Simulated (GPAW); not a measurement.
SnO (Romarchite), treated twice.

```xyz
4
Lattice="3.7986 0.0000 0.0000 0.0000 3.7986 0.0000 0.0000 0.0000 4.8408" Properties=species:S:1:pos:R:3 pbc="T T T"
Sn    1.8993    0.0000    1.1468
Sn    0.0000    1.8993    3.6940
O     0.0000    0.0000    0.0000
O     1.8993    1.8993    0.0000
```

The cell and positions come from the Crystallography Open Database and are kept as given unless a step says otherwise.

The first (GPAW, one-shot HSE06 on LDA, PAW, 4×4×4 mesh, static) moved the gap on the mesh from 0.15 eV to 0.57 eV.

Question: What gap does the second give (GPAW, G0W0 on LDA, PAW, 4×4×4 mesh, 291 bands, screening to 150 eV, Godby-Needs plasmon pole)?

0.28 eV, that is −0.29 eV from the first. The hybrid holds a fixed share of exchange, while G0W0 computes the screening of this system.

These stock PAW sets were not made for GW.

In the G0W0 run levels were corrected at 2 k points alone, so a gap called «on the mesh» is the least over those, and an edge elsewhere would be missed.

Wall times in the study that this comes from, which may hold more runs than are used here (GPAW, SnO, 4 atoms, cutoff 600 eV), all on 8 MPI ranks of Intel Xeon Platinum 8259CL at 2.50GHz (Skylake/Cascade Lake), shared host:

| run | level | k-mesh | bands | screening cutoff | frequencies | wall time |
| --- | --- | --- | --- | --- | --- | --- |
| SCF | LDA | 6×6×6 | – | – | – | 12 s |
| states at fixed density | LDA | 4×4×4 | 636 | – | – | 48 s |
| G0W0 | LDA | 4×4×4 | 291 | 150 eV | plasmon pole | 5 min |
| hybrid levels | HSE06 on LDA | 4×4×4 | – | – | – | 5.7 s |

Each time is that of one step. Some steps read the files of earlier runs, which need not all be listed here.

[Paths, hosts, dates, memory and timing lines, banners, echoed tables and standing remarks are left out of the program output.]

[Logs are printed without paths, hosts, clocks, repeated set-up lines and the standing remarks that a program may print on its own settings, such as how far it seeks lower states.]

[Runs of the session that timed out or met a known fault of the program may be left out.]

[Hosts, paths, dates, database ids (printed as entryN), source tags and the programs' standing remarks are cut or masked in the printed files.]
